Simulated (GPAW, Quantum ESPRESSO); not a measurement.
# SrMoO3 (Pm-3m): the O K absorption edge, part 3 of 4

Aim: the O K edge of SrMoO3 (Pm-3m) by two routes, a Lanczos recursion (XSpectra) and a sum over empty bands (GPAW), to see which features are robust.

Quantum ESPRESSO 7.5 and GPAW 26.7.0; core-hole supercells, plane-wave PAW LDA.

So far. Step 8 (Spectrum with XCH, O atom 3 (Quantum ESPRESSO)): The total-energy difference is 534.57 eV. One term is added: -8.83 eV, since the hole is spin-paired here and a spin-polarised one costs that much less in the free atom (computed apart). The photon energy is then 525.74 eV. The functional leaves an error in such absolute values: in the free atom LDA prices this hole 4.1 eV below PBE (computed apart), and PBE is itself good to a few eV.

**9. Another broadening**

Level of this step: X-ray absorption near-edge structure, plane-wave PAW LDA, one-electron final states by a Lanczos continued fraction (Quantum ESPRESSO).

The final state's lifetime shortens with energy, so measured features broaden above the edge; the saved Lanczos coefficients are redrawn with a width that grows.

xspectra_plot.in

```
&input_xspectra
   calculation='xanes_dipole', edge='K'
   prefix='x', outdir='tmp', xiabs=3, xe0=12.6217
   xonly_plot=.true., x_save_file='xanes.sav'
   xniter=3000, xcheck_conv=20, xerror=0.005
   xcoordcrys=.false., xepsilon(1)=1, xepsilon(2)=0, xepsilon(3)=0
/
&plot
   xnepoint=413, xemin=-10, xemax=45, terminator=.true., cut_occ_states=.true.
   gamma_mode='variable', gamma_energy(1)=4, gamma_energy(2)=25, gamma_value(1)=0.3, gamma_value(2)=2.5
/
&pseudos
   filecore='../O.wfc'
/
&cut_occ
   cut_desmooth=0.1, cut_stepl=0.05, cut_stepu=0.05, cut_ierror=1e-5
/
7 7 7 0 0 0
```

Command:

```console
$ OMP_NUM_THREADS=1 xspectra.x -in xspectra_plot.in > xspectra_plot.out
```

Numbers of over 12 decimals in the logs are rounded to 6 here.

The program printed:

```text
     [... banner and references ...]
Reading input_file
     -------------------------------------------------------------------------

     calculation: xanes_dipole

     xonly_plot: TRUE
        => only the spectrum plot

     main plot parameters:
        cut_occ_states: TRUE
        gamma_mode:  variable
        -> first, constant up to point ( 4.00, 0.30) [eV]
        -> then, linear up to point (25.00, 2.50) [eV]
        -> finally, constant up to xemax
        xemin [eV]: -10.00
        xemax [eV]:  45.00
        xnepoint:  413
[...]
xemin [eV]: -10.00
        xemax [eV]:  45.00
        xnepoint:  413
        energy-dependent broadening parameter:
         -> first, constant up to point ( 4.00, 0.30) [eV]
         -> then, linear up to point (25.00, 2.50) [eV]
         -> finally, constant up to xemax
        Core level energy [eV]:  -543.1
         (from electron binding energy of neutral atoms in X-ray data booklet)

     Cross-section successfully written in xanes.dat

     -------------------------------------------------------------------------
                                END JOB XSpectra
     -------------------------------------------------------------------------
[key lines of the parts left out:]
Fermi level [eV]:  12.9630
```

Elapsed: 7.6 s, on 1 MPI rank of Arm Neoverse V2, shared host; peak memory 0.05 GiB.

With a Lorentzian half width 0.3 eV up to 4 eV, rising linearly to 2.5 eV at 25 eV, the maxima are 0.1 eV (1.09), 3.6 eV (2.37), 4.3 eV (2.14), 10.3 eV (1.21) and 16.7 eV (0.83).

**10. The field without a hole (GPAW)**

The second program starts from its own ground state, on the same cell and functional.

scf.py

```python
import numpy as np
from ase import Atoms
from ase.parallel import parprint, paropen
from gpaw import GPAW, PW, FermiDirac, Mixer, MixerDif, setup_paths
from gpaw.test import gen
setup_paths.insert(0, '.')
gen('O', name='nch1s', xcname='LDA', corehole=(1, 0, 0), write_xml=True)
from gpaw.mpi import world
world.barrier()

atoms = Atoms('MoSrO3',
    cell=[[4.080579, 0, 0],
     [0, 4.080579, 0],
     [0, 0, 4.080579]],
    scaled_positions=[[0, 0, 0],
     [0.5, 0.5, 0.5],
     [0, 0, 0.5],
     [0, 0.5, 0],
     [0.5, 0, 0]],
    pbc=True)
atoms.calc = calc = GPAW(legacy_gpaw=True, mode=PW(500), xc='LDA', setups={2: 'nch1s'},
    kpts={'size': (6, 6, 6), 'gamma': True}, occupations=FermiDirac(0.05),
    charge=0, mixer=Mixer(0.1, 5, 50), maxiter=150,
    convergence={'density': 0.0001}, txt='scf.txt')
energy = atoms.get_potential_energy() + calc.get_reference_energy()
ef = calc.get_fermi_level()
out = dict(energy=energy, fermi=ef, forces=atoms.get_forces().tolist())
parprint(f'all-electron energy {energy:.4f} eV, Fermi level {ef:.4f} eV')
ev = np.array([[calc.get_eigenvalues(k, s) for k in range(len(calc.get_ibz_k_points()))] for s in range(calc.get_number_of_spins())])
out['homo'], out['lumo'], out['counts'] = ev[ev < ef].max(), ev[ev > ef].min(), sorted(set((ev < ef).sum((0, 2)).tolist()))
out['filled'] = (ev[:, 0] < ef).sum(1).tolist()
import json
with paropen('out.json', 'w') as f:
    json.dump(out, f)
```

Command:

```console
$ OMP_NUM_THREADS=1 mpirun -n 4 gpaw python scf.py
```

The program printed:

```text
Input parameters:
  convergence: {density: 0.0001}
  kpts: {gamma: True,
         size: (6, 6, 6)}
  maxiter: 150
  mixer: {backend: pulay,
          beta: 0.1,
          method: separate,
          nmaxold: 5,
          weight: 50}
  mode: {ecut: 500.0,
         name: pw}
  occupations: {fixmagmom: False,
                name: fermi-dirac,
                width: 0.05}
  setups: {2: nch1s}

Initialize ...

[...]
2s(2) :    -0.872866     1.079797
*s    :     0.127134
2p(4) :    -0.337925     0.876472
*p    :     0.662075
*d    :     0.000000
--------------------------------

Diagonalizing with gridspacing h=0.050

state   all-electron     PAW
-------------------------------
2s:      -0.872866    -0.873954
2p:      -0.337925    -0.341740
*d:                    0.050276
*f:                    0.077289
-------------------------------
all-electron energy -202543.6571 eV, Fermi level 8.6662 eV
[key lines of the parts left out:]
Converged after 14 iterations.
Dipole moment: (-0.000000, -0.000000, -0.000000) |e|*Ang
Free energy:    -43.403416
Fermi level: 8.66621
```

The mesh shows no gap, so the system is treated as a metal and the core electron is put at the Fermi level (neutral cell).

**11. Spectrum without a core hole, O atom 3 (GPAW)**

This cheap baseline ignores the attraction of the hole: it shows the absorber's empty states as they are in the ground state. The data set with a hole of occupation 0 only carries the core orbital.

xas.py

```python
import numpy as np
from ase import Atoms
from ase.parallel import parprint, paropen
from gpaw import GPAW, PW, FermiDirac, Mixer, MixerDif, setup_paths
from gpaw.test import gen
setup_paths.insert(0, '.')
gen('O', name='nch1s', xcname='LDA', corehole=(1, 0, 0), write_xml=True)
from gpaw.mpi import world
world.barrier()

atoms = Atoms('MoSrO3',
    cell=[[4.080579, 0, 0],
     [0, 4.080579, 0],
     [0, 0, 4.080579]],
    scaled_positions=[[0, 0, 0],
     [0.5, 0.5, 0.5],
     [0, 0, 0.5],
     [0, 0.5, 0],
     [0.5, 0, 0]],
    pbc=True)
atoms.calc = calc = GPAW(legacy_gpaw=True, mode=PW(500), xc='LDA', setups={2: 'nch1s'},
    kpts={'size': (8, 8, 8), 'gamma': True}, occupations=FermiDirac(0.1),
    charge=0, mixer=Mixer(0.1, 5, 50), maxiter=150,
    convergence={'density': 0.0001}, txt='scf.txt')
energy = atoms.get_potential_energy() + calc.get_reference_energy()
ef = calc.get_fermi_level()
out = dict(energy=energy, fermi=ef, forces=atoms.get_forces().tolist())
parprint(f'all-electron energy {energy:.4f} eV, Fermi level {ef:.4f} eV')
ev = np.array([[calc.get_eigenvalues(k, s) for k in range(len(calc.get_ibz_k_points()))] for s in range(calc.get_number_of_spins())])
out['homo'], out['lumo'], out['counts'] = ev[ev < ef].max(), ev[ev > ef].min(), sorted(set((ev < ef).sum((0, 2)).tolist()))
out['filled'] = (ev[:, 0] < ef).sum(1).tolist()

from ase.units import Ha
from gpaw.xas import dipole_matrix_elements
nb = int(calc.get_number_of_electrons() / 2) + 49
top, nb = nb, nb + 8 + nb // 12
nscf = calc.fixed_density(kpts={'size': (8, 8, 8), 'gamma': True}, nbands=nb,
    convergence={'bands': top, 'eigenstates': 1e-5}, maxiter=60, txt='nscf.txt')
cell = atoms.cell.array
ops = [cell.T @ U.T @ np.linalg.inv(cell.T) for U in nscf.wfs.kd.symmetry.op_scc]
E = np.arange(-25, 34, 0.1)
fwhm = np.interp(E, [4, 25], [0.9, 3.5])
Y, X, zero, highest = 0, 0, 1e9, 1e9
for spin in range(nscf.get_number_of_spins()):
    wfs = nscf.wfs
    A = dipole_matrix_elements(wfs.setups[2])
    eps = np.zeros((wfs.kd.nibzkpts, nb))
    d = np.zeros((3, A.shape[1], wfs.kd.nibzkpts, nb), complex)
    for kpt in wfs.kpt_u:
        if kpt.s == spin and 2 in kpt.P_ani:
            eps[kpt.k] = kpt.eps_n * Ha
            d[:, :, kpt.k] = (kpt.weight * wfs.nspins / 2) ** 0.5 * np.inner(A, kpt.P_ani[2])
    world.sum(eps)
    world.sum(d)
    T = np.einsum('amkn,bmkn->abkn', d, d.conj()).real
    T = sum(np.einsum('ai,ijkn,bj->abkn', R, T, R) for R in ops) / len(ops)
    empty = eps > ef
    zero, highest = min(zero, eps[empty].min()), min(highest, eps[:, top - 1].min())
    lines = [(eps, T, empty)] if spin == 0 else lines + [(eps, T, empty)]
for eps, T, empty in lines:
    f = np.einsum('aakn->akn', T).reshape(3, -1)
    x = eps.ravel() - zero
    w = np.interp(x, E, fwhm) / 2.35482
    g = np.exp(-0.5 * ((E[:, None] - x) / w) ** 2) / (w * (2 * np.pi) ** 0.5)
    Y = Y + (f * empty.ravel()) @ g.T
    X = X + (f * ~empty.ravel()) @ g.T
out.update(E=E.round(2).tolist(), xas=Y.tolist(), xes=X.tolist(), zero=zero, valid=highest - zero, nk=len(eps), nb=nb)
for i in range(0, len(E), 10):
    parprint(f'{E[i]:7.2f}', *(f'{v:10.3e}' for v in Y[:, i]))
import json
with paropen('out.json', 'w') as f:
    json.dump(out, f)
```

Command:

```console
$ OMP_NUM_THREADS=1 mpirun -n 4 gpaw python xas.py
```

The program printed:

```text
Input parameters:
  convergence: {density: 0.0001}
  kpts: {gamma: True,
         size: (8, 8, 8)}
  maxiter: 150
  mixer: {backend: pulay,
          beta: 0.1,
          method: separate,
          nmaxold: 5,
          weight: 50}
  mode: {ecut: 500.0,
         name: pw}
  occupations: {fixmagmom: False,
                name: fermi-dirac,
                width: 0.1}
  setups: {2: nch1s}

Initialize ...

[...]
*p    :     0.662075
*d    :     0.000000
--------------------------------

Diagonalizing with gridspacing h=0.050

state   all-electron     PAW
-------------------------------
2s:      -0.872866    -0.873954
2p:      -0.337925    -0.341740
*d:                    0.050276
*f:                    0.077289
-------------------------------
all-electron energy -202543.7262 eV, Fermi level 8.5105 eV
[...]
32.00  8.112e-05  8.112e-05  1.222e-04
  33.00  6.380e-05  6.380e-05  1.211e-04
[key lines of the parts left out:]
Converged after 14 iterations.
Dipole moment: (-0.000000, -0.000000, -0.000000) |e|*Ang
Free energy:    -43.480247
Fermi level: 8.51049
```

The O K spectrum, O atom 3, no core hole (energy from the lowest empty level; intensity scaled to a mean of 1 over the first 20 eV):

```csv
E (eV),intensity
-2.0,0.00
-1.5,0.00
-1.0,0.01
-0.5,0.15
0.0,1.03
0.5,2.04
1.0,1.46
1.5,0.54
2.0,0.28
2.5,0.41
3.0,0.59
3.5,1.08
4.0,1.83
4.5,2.04
5.0,2.26
5.5,2.49
6.0,2.06
6.5,1.22
7.0,0.68
7.5,0.47
8.0,0.47
8.5,0.61
9.0,0.73
9.5,0.79
10.0,0.93
10.5,1.17
11.0,1.41
11.5,1.49
12.0,1.34
12.5,1.07
13.0,0.81
13.5,0.62
14.0,0.49
14.5,0.43
15.0,0.45
15.5,0.53
16.0,0.65
16.5,0.77
17.0,0.85
17.5,0.89
18.0,0.87
18.5,0.81
19.0,0.74
19.5,0.66
20.0,0.58
20.5,0.51
21.0,0.45
21.5,0.39
22.0,0.35
22.5,0.33
23.0,0.33
23.5,0.34
24.0,0.36
24.5,0.39
25.0,0.43
25.5,0.47
26.0,0.52
26.5,0.56
27.0,0.61
27.5,0.66
28.0,0.72
28.5,0.78
29.0,0.85
29.5,0.92
30.0,0.98
30.5,1.03
31.0,1.05
31.5,1.05
32.0,1.02
```

Main maxima below 24 eV (height): 0.6 eV (2.05), 5.5 eV (2.49), 11.4 eV (1.49) and 17.6 eV (0.89). 

The same matrix elements for filled bands give the O K emission of O atom 3 (ground-state approximation; energy from the lowest empty level, largest value 1):

```
E (eV)  emission
-24.00      0.00
-23.25      0.00
-22.50      0.00
-21.75      0.00
-21.00      0.00
-20.25      0.00
-19.50      0.00
-18.75      0.00
-18.00      0.00
-17.25      0.00
-16.50      0.00
-15.75      0.00
-15.00      0.00
-14.25      0.00
-13.50      0.00
-12.75      0.00
-12.00      0.00
-11.25      0.00
-10.50      0.00
 -9.75      0.00
 -9.00      0.00
 -8.25      0.07
 -7.50      0.38
 -6.75      0.52
 -6.00      0.70
 -5.25      0.55
 -4.50      0.82
 -3.75      0.87
 -3.00      0.26
 -2.25      0.01
 -1.50      0.02
 -0.75      0.06
  0.00      0.04
  0.75      0.00
  1.50      0.00
  2.25      0.00
  3.00      0.00
```

Emission maxima: -6.0 eV (0.70), -4.0 eV (1.00) and -0.4 eV (0.07).

**12. Supercell without a hole, the energy reference (GPAW)**

Total energies of two programs can't be mixed, so the cell and mesh of GPAW's hole run get a reference energy of their own.

scf.py, as its differences from that of step 10:

```diff
@@ -10,14 +10,19 @@
 
-atoms = Atoms('MoSrO3',
-    cell=[[4.080579, 0, 0],
-     [0, 4.080579, 0],
-     [0, 0, 4.080579]],
+atoms = Atoms('Mo2Sr2O6',
+    cell=[[4.080579, 0, 4.080579],
+     [0, 4.080579, 4.080579],
+     [0, -4.080579, 4.080579]],
     scaled_positions=[[0, 0, 0],
-     [0.5, 0.5, 0.5],
-     [0, 0, 0.5],
-     [0, 0.5, 0],
-     [0.5, 0, 0]],
+     [0, 0.5, 0.5],
+     [0.5, 0.25, 0.75],
+     [0.5, 0.75, 0.25],
+     [0, 0.25, 0.25],
+     [0, 0.75, 0.75],
+     [0, 0.25, 0.75],
+     [0, 0.75, 0.25],
+     [0.5, 0.75, 0.75],
+     [0.5, 0.25, 0.25]],
     pbc=True)
-atoms.calc = calc = GPAW(legacy_gpaw=True, mode=PW(500), xc='LDA', setups={2: 'nch1s'},
-    kpts={'size': (6, 6, 6), 'gamma': True}, occupations=FermiDirac(0.05),
+atoms.calc = calc = GPAW(legacy_gpaw=True, mode=PW(500), xc='LDA', setups={4: 'nch1s'},
+    kpts={'size': (6, 6, 6), 'gamma': True}, occupations=FermiDirac(0.1),
     charge=0, mixer=Mixer(0.1, 5, 50), maxiter=150,
```

Command:

```console
$ OMP_NUM_THREADS=1 mpirun -n 4 gpaw python scf.py
```

The program printed:

```text
Input parameters:
  convergence: {density: 0.0001}
  kpts: {gamma: True,
         size: (6, 6, 6)}
  maxiter: 150
  mixer: {backend: pulay,
          beta: 0.1,
          method: separate,
          nmaxold: 5,
          weight: 50}
  mode: {ecut: 500.0,
         name: pw}
  occupations: {fixmagmom: False,
                name: fermi-dirac,
                width: 0.1}
  setups: {4: nch1s}

Initialize ...

[...]
2s(2) :    -0.872866     1.079797
*s    :     0.127134
2p(4) :    -0.337925     0.876472
*p    :     0.662075
*d    :     0.000000
--------------------------------

Diagonalizing with gridspacing h=0.050

state   all-electron     PAW
-------------------------------
2s:      -0.872866    -0.873954
2p:      -0.337925    -0.341740
*d:                    0.050276
*f:                    0.077289
-------------------------------
all-electron energy -405087.4026 eV, Fermi level 8.5649 eV
[key lines of the parts left out:]
Converged after 19 iterations.
Dipole moment: (-0.000000, -0.000000, -0.000000) |e|*Ang
Free energy:    -86.927549
Fermi level: 8.56489
```

Reference energy: -405087.403 eV with the cores included.

(Part 3 of 4 ends here.)

[Banner, clock and machine lines of the logs are left out without a mark of their own.]

[Logs are printed without paths, hosts, clocks, repeated set-up lines and the standing remarks that a program may print on its own settings, such as how far it seeks lower states.]

[Hosts, paths, dates, database ids (printed as entryN), source tags and the programs' standing remarks are cut or masked in the printed files.]

[Lists of maxima count a maximum above −3 eV only where it reaches 4 % of the highest in the window and stands out from its surroundings by 2 % of it (1.5 % where it reaches 55 %); shoulders and weaker maxima are passed over, and of the rest the first, up to two pre-edge ones and the few strongest are named.]
